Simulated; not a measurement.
**Bands by layer and vacuum level of monolayer T-NbTe2**

How far below the vacuum do the levels of monolayer T-NbTe2 lie, and where along the normal do they sit? The plain 1×1 cell leaves out the charge-density wave that the real sheet forms.

Program: an electronic-structure code. Level of theory: DFT, PBEsol, plane-wave PAW, default files, scalar-relativistic, in the first sound run; inputs show where later runs differ. Results are calculated unless marked as measured.

### 1. The structure

Symmetry: P-3m1, No. 164, trigonal system. The conventional cell has a = 3.720 Å, b = 3.720 Å, c = 7.148 Å, α = 90.00°, β = 90.00°, γ = 120.00°. Te has 3 Nb at 2.81 Å nearest. Nearest to Nb lie 6 Te at 2.81 Å. Farther neighbours and most contacts between anions are not listed.

### 2. The crystal that the slab is cut from

The crystal itself, as given and without relaxation, is the reference for what the surface changes.

Input file input.yaml:

```yaml
crystal:
  lattice:
    - [3.7204640793, 0.0, 0.0]
    - [-1.8602320396, 3.2220164065, 0.0]
    - [0.0, 0.0, 7.1482664684]
  atoms:
    - { symbol: Te, position: [0.3333333333, 0.6666666667, 0.25436777] }
    - { symbol: Te, position: [0.6666666667, 0.3333333333, 0.74563223] }
    - { symbol: Nb, position: [0.0, 0.0, 0.0] }
kpoints:
  mp_grid: { grid: [6, 6, 4] }
scf:
  occupations: { method: fermi_dirac, width: 0.05 }
  n_extra_bands: 4
hamiltonian:
  xc: pbesol
  pseudopotentials: { kind: paw }
output:
  forces: true
  stress: true
```

Run with:

```sh
$ dft run input.yaml --threads 2 --pin off --max-ram 4096MiB --backend cpu --events-out ev --progress --plain --runs-dir out
```

Numbers of over 12 decimals in the logs are rounded to 6 here.

Output:

```text
scf.n_extra_bands = 4 over 23 filled bands (N_el = 45.0): the run solves 27 bands
Engine: dft, aarch64-unknown-linux-gnu
Pseudopotentials: kind: paw
Pseudopotential: Te, paw, valence charge 16, recommended cutoff 420 eV (normal), Te.paw
Pseudopotential: Nb, paw, valence charge 13, recommended cutoff 420 eV (normal), Nb.paw
Functional definition: PBEsol
  exchange = pbesol_x
  correlation = pbesol_c
Crystal: 3 atoms, lattice volume = 85.689 Å³
Basis set: ecut = 420 eV, 1703 PW (Γ), exchange–correlation on 50×50×96 points (8 copies of the dense FFT grid, shifted against one another)
Bands: 27, of which v1, the nominal top of the filled ones, is band 23 counted from 1 (22 counted from 0)
Symmetry: 12 space group operations
Space group: P-3m1 (ITA 164), of the structure as read, at distance tolerance 4.4e-5 Å
k-points: 24 of 144
Non-local potential: Te, projectors of the file, l = 0: 2, l = 1: 2, l = 2: 2, l = 3: 2
Non-local potential: Nb, projectors of the file, l = 0: 3, l = 1: 2, l = 2: 2, l = 3: 1
PAW form: soft (Blöchl's): semilocal exchange-correlation on the pseudo side does not see the compensation charge
PAW frozen core: Te, regenerated for the run's functional, and the local potential with it (the file was generated under x = pbe(κ = 0.804, μ = 0.219515), c = pbe(β = 0.066725))
PAW frozen core: Nb, regenerated for the run's functional, and the local potential with it (the file was generated under x = pbe(κ = 0.804, μ = 0.219515), c = pbe(β = 0.066725))
PAW one-centre angular grid: Te, 590 points (default); XC on 64 Gauss nodes
PAW one-centre angular grid: Nb, 590 points (default); XC on 64 Gauss nodes
Initial density: superposition of atomic densities (neutral atoms: chi_scale 0, normalization atom), corrected by the library's trained network
Initial wavefunctions: pseudopotential atomic-orbital guess
Functional: x = pbesol(κ = 0.804, μ = 0.123457), c = pbesol(β = 0.046)
SCF iter   1: F=—  HF=-18299.733234 eV  |F-HF|=—  |Δ(HF+E_count)|=         —  Δρ=3.30e-3  dr2=1.18e-2  ethr=1.77e-3  ⟨swp⟩=6.3  Hψ=2924  notcnv=0
preconditioner: auto → LDOS  [metal: Δε(μ)=0.056 eV  Ē_g=6.640 eV  σ=0.050 eV  W_gap=0.27  n_scr=22 (ndim 8)  ℏωp=16.5 eV  f_vac=0.034  D(μ)=3.51/eV (n_scr^D=36)  β→1.0]
SCF iter   2: F=—  HF=-18299.730399 eV  |F-HF|=—  |Δ(HF+E_count)|=   2.83e-3  Δρ=1.02e-3  dr2=9.43e-4  ethr=2.62e-5  ⟨swp⟩=2.0  Hψ=1185  notcnv=0
SCF iter   3: F=—  HF=-18299.730300 eV  |F-HF|=—  |Δ(HF+E_count)|=   9.89e-5  Δρ=4.08e-4  dr2=2.20e-4  ethr=2.09e-6  ⟨swp⟩=2.0  Hψ=1192  notcnv=0
SCF iter   4: F=—  HF=-18299.730247 eV  |F-HF|=—  |Δ(HF+E_count)|=   5.36e-5  Δρ=1.02e-4  dr2=9.78e-6  ethr=4.89e-7  ⟨swp⟩=2.0  Hψ=1160  notcnv=0
SCF iter   5: F=—  HF=-18299.730247 eV  |F-HF|=—  |Δ(HF+E_count)|=   3.19e-7  Δρ=3.29e-5  dr2=1.34e-6  ethr=2.17e-8  ⟨swp⟩=2.0  Hψ=1167  notcnv=0
SCF iter   6: F=—  HF=-18299.730247 eV  |F-HF|=—  |Δ(HF+E_count)|=   1.30e-7  Δρ=1.08e-5  dr2=1.44e-7  ethr=2.97e-9  ⟨swp⟩=2.0  Hψ=1048  notcnv=0
SCF iter   7: F=-18299.730247 eV  HF=-18299.730247 eV  |F-HF|=9.46e-11  |Δ(HF+E_count)|=   1.74e-8  Δρ=2.74e-6  dr2=5.20e-9  ethr=2.22e-10  ⟨swp⟩=4.8  Hψ=2120  notcnv=0
SCF 1 converged in 7 iterations: F = -18299.730247 eV  dr2 = 5.20e-9
  greatest PAW one-centre occupation: 0.998 electrons in one spin orbital (limit 2), on the Te atom at site 1 (counted from 0), in its partial waves of l = 2
SCF converged after 7 iterations
Free energy (F): -18299.730247 eV
Harris-Foulkes:  -18299.730247 eV  (|F-HF|=9.46e-11)
Internal energy: -18299.703348 eV  (E = F + TS)
E sigma→0 (E₀):  -18299.716798 eV
Entropy (-TS):   -0.026899 eV (-8.966 meV/atom)
Fermi energy:    10.573756 eV
--- Per-component energies (eV) ---
  E_band       = -637.006609
  E_kinetic    = 753.619391
  E_local      = -3713.180793  (includes V_loc(G=0)·N_el)
  E_nonlocal   = -493.642858
  E_hartree    = 2052.818702
  E_xc         = -420.182811
  E_vxc        = -419.510204  (∫ρ·V_xc dr)
  E_paw        = -12187.732471  (= ΣΔE_a)
  E_vpaw       = -869.926375  (= ΣTr[D̂ρ^β])
  E_aug_tail   = -0.000336  (compensation charges beyond the density's cutoff)
  E_ewald      = -4292.340511
  E_core_change = 0.938339  (= ΣΔE_core)
  E_smearing   = -0.026899  (= −TS)
  E_closure    = -0.000000  (closes the sum)
  Σ components = -18299.730247   (vs F -18299.730247, Δ=0.00e0)
--- Forces (eV/Å), atoms counted from 1 ---
  atom   1  Te    -0.00000000    -0.00000000    -0.13869818
  atom   2  Te     0.00000000     0.00000000     0.13869818
  atom   3  Nb     0.00000000     0.00000000     0.00000000
  max |Σ_I F_I| component: 1.16e-18 eV/Å
--- Stress (GPa, compression-positive) ---
       -3.954939       0.000000      -0.000000
        0.000000      -3.954939      -0.000000
       -0.000000      -0.000000      -2.403998
  P = ⅓ Tr σ = -3.4380 GPa (-34.380 kbar)
```

Elapsed: 1.3 s, on 2 threads of Arm Neoverse V2, shared host; peak memory 0.37 GiB; 2.5 s of CPU time.

Numbers from this step:

```
free energy             : -18299.7302 eV
energy at zero smearing : -18299.7168 eV
smearing term TS        : 0.02690 eV
Fermi energy            : 10.57 eV
symmetry operations     : 12
pressure                : -3.438 GPa
```

At this lattice the functional leaves a pressure of -3.4 GPa, which narrows the bands against the functional's own equilibrium.

The run ends at a pressure of -3.44 GPa, with forces up to 0.14 eV/Å.

### 3. Relaxation

System of this step: NbTe2. The cell holds 3 atoms: 2 Te and 1 Nb. Its edges and angles: a = 3.720 Å, b = 3.720 Å, c = 18.637 Å, α = 90.0°, β = 90.0°, γ = 120.0°. It derives from NbTe2. How the cell was made: sheets cut from a layered crystal; 1 sheet. Regions: L1, 1 atom (1 Te); L2, 1 atom (1 Nb); L3, 1 atom (1 Te). Vacuum lies along c.

Levels and vacuum steps follow bond lengths, so the atoms are relaxed first. A dispersion term is on.

Input file input.yaml:

```yaml
crystal:
  lattice:
    - [3.720464079, 0.0, 0.0]
    - [-1.86023204, 3.222016407, 0.0]
    - [0.0, 0.0, 18.6365772019]
  atoms:
    - { symbol: Te, position: [0.333333333, 0.666666667, 0.597565587] }
    - { symbol: Nb, position: [0.0, 0.0, 0.5] }
    - { symbol: Te, position: [0.666666667, 0.333333333, 0.402434413] }
kpoints:
  mp_grid: { grid: [12, 12, 1] }
scf:
  occupations: { method: fermi_dirac, width: 0.05 }
  n_extra_bands: 8
hamiltonian:
  xc: pbesol
  pseudopotentials: { kind: paw }
  dispersion: d3bj
output:
  forces: true
  write_potential: true
  volumetric_format: []
relax:
  f_tol: 0.03
  max_steps: 45
```

Output:

```text
[...]
Crystal: 3 atoms, lattice volume = 223.404 Å³
Basis set: ecut = 420 eV, 4395 PW (Γ), exchange–correlation on 50×50×250 points (8 copies of the dense FFT grid, shifted against one another)
Bands: 31, of which v1, the nominal top of the filled ones, is band 23 counted from 1 (22 counted from 0)
Symmetry: 12 space group operations
[...]
k-points: 19 of 144
[...]
SCF iter   1: F=—  HF=-18300.595743 eV  |F-HF|=—  |Δ(HF+E_count)|=         —  Δρ=1.94e-3  dr2=6.89e-3  ethr=1.77e-3  ⟨swp⟩=8.8  Hψ=3022  notcnv=0  defer=7
[...]
SCF iter   6: F=-18300.595220 eV  HF=-18300.595220 eV  |F-HF|=4.05e-7  |Δ(HF+E_count)|=   1.32e-6  Δρ=9.12e-6  dr2=6.71e-7  ethr=5.95e-9  ⟨swp⟩=8.3  Hψ=4205  notcnv=0
SCF 1 converged in 6 iterations: F = -18300.595220 eV  dr2 = 6.71e-7
[...]
relax step   1: F+E_penalty+E_count = -18300.59521954 eV  Δ(F+E_penalty+E_count) = +0.000e0 eV  max|allowed force component| = 3.066e-1 eV/Å  Δτ_max = 0.0000 Å  (6 SCF iters, dr2 threshold 2.25e-5 eV, accepted)
[...]
iter 1 solved again at ethr=1.14e-4 eV; its pass at ethr=3.10e-3 eV (dr2=5.13e-2 eV) is discarded
SCF iter   1: F=—  HF=-18300.576682 eV  |F-HF|=—  |Δ(HF+E_count)|=         —  Δρ=3.38e-3  dr2=6.11e-2  ethr=1.14e-4  ⟨swp⟩=1.9  Hψ=2329  notcnv=0  defer=31
eigensolver tolerance schedule calibrated: the retry pair's looser diagonalisation under-reported the residual by θ = 0.16 (0.11/decade); ethr = c·dr2/N_el runs at the constant in force after the calibration composes with the one it found (an armed cap, an earlier calibration), c = 8.1e-2
[...]
SCF iter   2: F=—  HF=-18300.569915 eV  |F-HF|=—  |Δ(HF+E_count)|=   6.77e-3  Δρ=1.83e-3  dr2=1.11e-2  ethr=1.10e-4  ⟨swp⟩=2.6  Hψ=826  notcnv=0  defer=31
[...]
SCF iter   5: F=-18300.568327 eV  HF=-18300.568326 eV  |F-HF|=6.68e-7  |Δ(HF+E_count)|=   6.74e-6  Δρ=4.17e-5  dr2=2.86e-6  ethr=1.05e-8  ⟨swp⟩=10.7  Hψ=4509  notcnv=0
SCF 2 converged in 5 iterations: F = -18300.568327 eV  dr2 = 2.86e-6
relax step   2: F+E_penalty+E_count = -18300.56832662 eV  Δ(F+E_penalty+E_count) = +2.689e-2 eV  max|allowed force component| = 6.417e-1 eV/Å  Δτ_max = 0.0864 Å  (5 SCF iters, dr2 threshold 5.87e-6 eV, rejected (line search))
SCF iter   1: F=—  HF=-18300.608280 eV  |F-HF|=—  |Δ(HF+E_count)|=         —  Δρ=2.41e-3  dr2=3.46e-2  ethr=6.36e-4  ⟨swp⟩=4.2  Hψ=1509  notcnv=0  defer=32
[...]
SCF iter   7: F=-18300.604262 eV  HF=-18300.604262 eV  |F-HF|=7.69e-9  |Δ(HF+E_count)|=   1.05e-7  Δρ=1.25e-6  dr2=5.28e-9  ethr=2.22e-10  ⟨swp⟩=9.9  Hψ=3457  notcnv=0
SCF 3 converged in 7 iterations: F = -18300.604262 eV  dr2 = 5.28e-9
relax step   3: F+E_penalty+E_count = -18300.60426181 eV  Δ(F+E_penalty+E_count) = -9.042e-3 eV  max|allowed force component| = 2.287e-2 eV/Å  Δτ_max = 0.0273 Å  (7 SCF iters, accepted)
NSCF: frozen V_eff on 19 k-points
the band table was solved once a step of the walk had ended and its energy, with any forces and stress, was formed, with the checks that follow a solve (3959 applications of the Hamiltonian). They found nothing against the state; the energy, forces and stress were not computed again (output.eigenvalues in the input reference)
WARN: The output density's exchange-correlation potential varies sharply where the density is thin. Do not read a vacuum level from v_tot or v_xc, or from such a field of the output density. On a cell that repeats whose density bears no net charge and no dipole along the vacuum's axis use v_es (v_loc + v_h of the components); under efield.dipole_correction with no amplitude use v_es + v_field, which holds any externa [...]
SCF converged after 7 iterations
Free energy (F): -18300.604262 eV
[...]
Internal energy: -18300.583269 eV  (E = F + TS)
E sigma→0 (E₀):  -18300.593766 eV
Entropy (-TS):   -0.020993 eV (-6.998 meV/atom)
Fermi energy:    1.110892 eV
[...]
--- Forces (eV/Å), atoms counted from 1 ---
  atom   1  Te     0.00000000    -0.00000000    -0.02286774
  atom   2  Nb     0.00000000    -0.00000000     0.00000000
  atom   3  Te    -0.00000000     0.00000000     0.02286774
  max |Σ_I F_I| component: 3.47e-18 eV/Å
--- Band table (eV; the first three rows and the last of 19) ---
  k-point 0: bands = [... 19 lower, -0.6843, 1.1313, 1.1605, 1.1605, 2.0865, 2.0865, 4.9426, 4.9426, ... 4 higher]
  k-point 1: bands = [... 19 lower, -0.3559, 0.6542, 0.8998, 1.1144, 2.1106, 2.3076, 4.4046, 4.8268, ... 4 higher]
  k-point 2: bands = [... 19 lower, -0.5541, -0.0343, 0.5121, 0.9981, 2.2111, 2.5678, 3.7506, 4.6472, ... 4 higher]
  k-point 18: bands = [... 19 lower, -1.6865, -1.3741, -1.3741, 2.2187, 2.2684, 2.2684, 4.2051, 4.2051, ... 4 higher]
--- Relaxed structure (3 steps of the walk, 2 accepted, 0 SCFs on fresh bases) ---
  F+E_penalty+E_count = -18300.60426181 eV   max|allowed force component| = 2.287e-2 eV/Å
  atoms:
    - { symbol: Te, position: [0.333333, 0.666667, 0.596102] }
    - { symbol: Nb, position: [0, 0, 0.500000] }
    - { symbol: Te, position: [0.666667, 0.333333, 0.403898] }
```

Elapsed: 7.8 s, on 2 threads; peak memory 0.51 GiB; 15 s of CPU time.

Step by step:

```
step  energy less that of the first step (eV)  largest force component (eV/Å)
   1                                   0.0000                          0.3066
   2                                   0.0269                          0.6417
   3                                  -0.0090                          0.0229
```

Relaxation step 2 was tried and not accepted.

The run keeps the 12 symmetry operations that it works with, so distortions that break them were not tested.

The atoms that moved most (Å):

```
atom     dx     dy      dz  length
 Te3  0.000  0.000   0.027   0.027
 Te1  0.000  0.000  -0.027   0.027
```

Final coordinates:

```cif
data_structure
_symmetry_space_group_name_H-M 'P 1'
_symmetry_Int_Tables_number 1
_cell_length_a 3.7205
_cell_length_b 3.7205
_cell_length_c 18.6366
_cell_angle_alpha 90.000
_cell_angle_beta 90.000
_cell_angle_gamma 120.000
_cell_volume 223.40
loop_
_atom_site_label
_atom_site_type_symbol
_atom_site_fract_x
_atom_site_fract_y
_atom_site_fract_z
_atom_site_occupancy
Te1 Te 0.33333 0.66667 0.59610 1
Nb2 Nb 0.00000 0.00000 0.50000 1
Te3 Te 0.66667 0.33333 0.40390 1
```

This step gave:

```yaml
free_energy: -18300.6043 eV
energy_at_zero_smearing: -18300.5938 eV
smearing_term_ts: 0.02099 eV
fermi_energy: 1.111 eV
work_function_upper_face: 4.711 eV
work_function_lower_face: 4.711 eV
```

The relaxation ends 3.0 meV an atom lower, with a largest force component of 0.023 eV/Å.

### 4. Bands by layer

The main run: bands along the zone's path, the projected DOS and the planar potential.

Input file input.yaml:

```yaml
crystal:
  lattice:
    - [3.7204640794, 3.0e-10, 0.0]
    - [-1.86023204, 3.2220164065, 0.0]
    - [0.0, 0.0, 18.6365772019]
  atoms:
    - { symbol: Te, position: [0.3333333333, 0.6666666667, 0.5961024613] }
    - { symbol: Nb, position: [0.0, 0.0, 0.5] }
    - { symbol: Te, position: [0.6666666667, 0.3333333333, 0.4038975387] }
kpoints:
  mp_grid: { grid: [12, 12, 1] }
scf:
  occupations: { method: fermi_dirac, width: 0.05 }
  n_extra_bands: 8
hamiltonian:
  xc: pbesol
  pseudopotentials: { kind: paw }
output:
  forces: true
  write_potential: true
  volumetric_format: []
  efg: { contact_densities: true }
  dos:
    projected: true
    de: 0.05
    e_range: [-30, 12]
    method: { smearing: { sigma: 0.15, scheme: gaussian } }
  eigenstates:
    kpoints:
      - [0.33333333, 0.33333333, 0.0]
      - [0.31666667, 0.31666667, 0.0]
      - [0.3, 0.3, 0.0]
      - [0.28333333, 0.28333333, 0.0]
      - [0.26666667, 0.26666667, 0.0]
      - [0.25, 0.25, 0.0]
      # [... 40 more points ...]
      - [0.36666667, 0.26666667, 0.0]
      - [0.35, 0.3, 0.0]
    e_range: [-8.0, 4.0]
    unfold:
      supercell_matrix: [[1, 0, 0], [0, 1, 0], [0, 0, 1]]
      layers:
        axis: 3
        edges: [0.187803, 0.426826, 0.451217, 0.548783, 0.573174, 0.812197]
```

Output:

```text
[...]
Nb, Te: output.efg is read without spin–orbit coupling, which moves field gradients at and beside such atoms by some per cent and up to a factor of two; PAW files take it under magnetization.noncollinear and magnetization.spin_orbit
[...]
Crystal: 3 atoms, lattice volume = 223.404 Å³
Basis set: ecut = 420 eV, 4395 PW (Γ), exchange–correlation on 50×50×250 points (8 copies of the dense FFT grid, shifted against one another)
Bands: 31, of which v1, the nominal top of the filled ones, is band 23 counted from 1 (22 counted from 0)
Symmetry: 12 space group operations
[...]
k-points: 19 of 144
[...]
SCF iter   1: F=—  HF=-18299.621121 eV  |F-HF|=—  |Δ(HF+E_count)|=         —  Δρ=1.90e-3  dr2=5.96e-3  ethr=1.77e-3  ⟨swp⟩=8.9  Hψ=3039  notcnv=0  defer=7
[...]
SCF iter   7: F=-18299.620738 eV  HF=-18299.620738 eV  |F-HF|=1.10e-8  |Δ(HF+E_count)|=   4.09e-8  Δρ=2.43e-6  dr2=4.71e-8  ethr=2.22e-10  ⟨swp⟩=17.5  Hψ=4423  notcnv=0
SCF 1 converged in 7 iterations: F = -18299.620738 eV  dr2 = 4.71e-8
[...]
SCF converged after 7 iterations
Free energy (F): -18299.620738 eV
[...]
Internal energy: -18299.599745 eV  (E = F + TS)
E sigma→0 (E₀):  -18299.610241 eV
Entropy (-TS):   -0.020993 eV (-6.998 meV/atom)
Fermi energy:    1.110623 eV
[...]
--- Forces (eV/Å), atoms counted from 1 ---
  atom   1  Te    -0.00000000    -0.00000000     0.05155878
  atom   2  Nb    -0.00000000    -0.00000000     0.00000000
  atom   3  Te     0.00000000     0.00000000    -0.05155878
  max |Σ_I F_I| component: 1.16e-18 eV/Å
--- PAW observables at the nuclei: V_zz in 10²¹ V/m², potentials from the cell's mean, atoms counted from 1 ---
  atom   1  Te V_zz =   -17.244732   η = 0.0000   by run symmetry: allowed
            electrostatic potential = -8638.927430 V   contact ρ = 1466657.032783 e/Å³
  atom   2  Nb V_zz =    -8.698604   η = 0.0000   by run symmetry: allowed
            electrostatic potential = -6125.701316 V   contact ρ = 540024.761073 e/Å³
  atom   3  Te V_zz =   -17.244732   η = 0.0000   by run symmetry: allowed
            electrostatic potential = -8638.927430 V   contact ρ = 1466657.032783 e/Å³
--- Band table (eV; the first three rows and the last of 19) ---
  k-point 0: bands = [... 19 lower, -0.6845, 1.1310, 1.1602, 1.1602, 2.0862, 2.0862, 4.9424, 4.9424, ... 4 higher]
  k-point 1: bands = [... 19 lower, -0.3562, 0.6539, 0.8995, 1.1142, 2.1104, 2.3073, 4.4043, 4.8265, ... 4 higher]
  k-point 2: bands = [... 19 lower, -0.5544, -0.0345, 0.5118, 0.9979, 2.2109, 2.5675, 3.7504, 4.6470, ... 4 higher]
  k-point 18: bands = [... 19 lower, -1.6868, -1.3744, -1.3744, 2.2184, 2.2681, 2.2681, 4.2049, 4.2049, ... 4 higher]
```

The job ended after 10 s (2 threads; peak memory 0.57 GiB; 20 s of CPU time).

This step gave:

| Property | Result |
| --- | --- |
| free energy | -18299.6207 eV |
| energy at zero smearing | -18299.6102 eV |
| zero of energy | Fermi level |
| share of occupied states in no projected shell | 0.0101 of the occupied states in the window |
| DOS at the Fermi level | 2.510 states/eV/cell |
| work function, upper face | 4.712 eV |
| work function, lower face | 4.712 eV |

(Part 1 of 4 ends here.)

[Logs are printed without paths, hosts, clocks, repeated set-up lines and the standing remarks that a program may print on its own settings, such as how far it seeks lower states.]

[Hosts, paths, dates, database ids (printed as entryN), source tags and the programs' standing remarks are cut or masked in the printed files.]

[Maps of the electrostatic potential energy from the program leave out the sawtooth potential of an applied field or a dipole correction, so their vacuum need not be flat; work functions include it.]
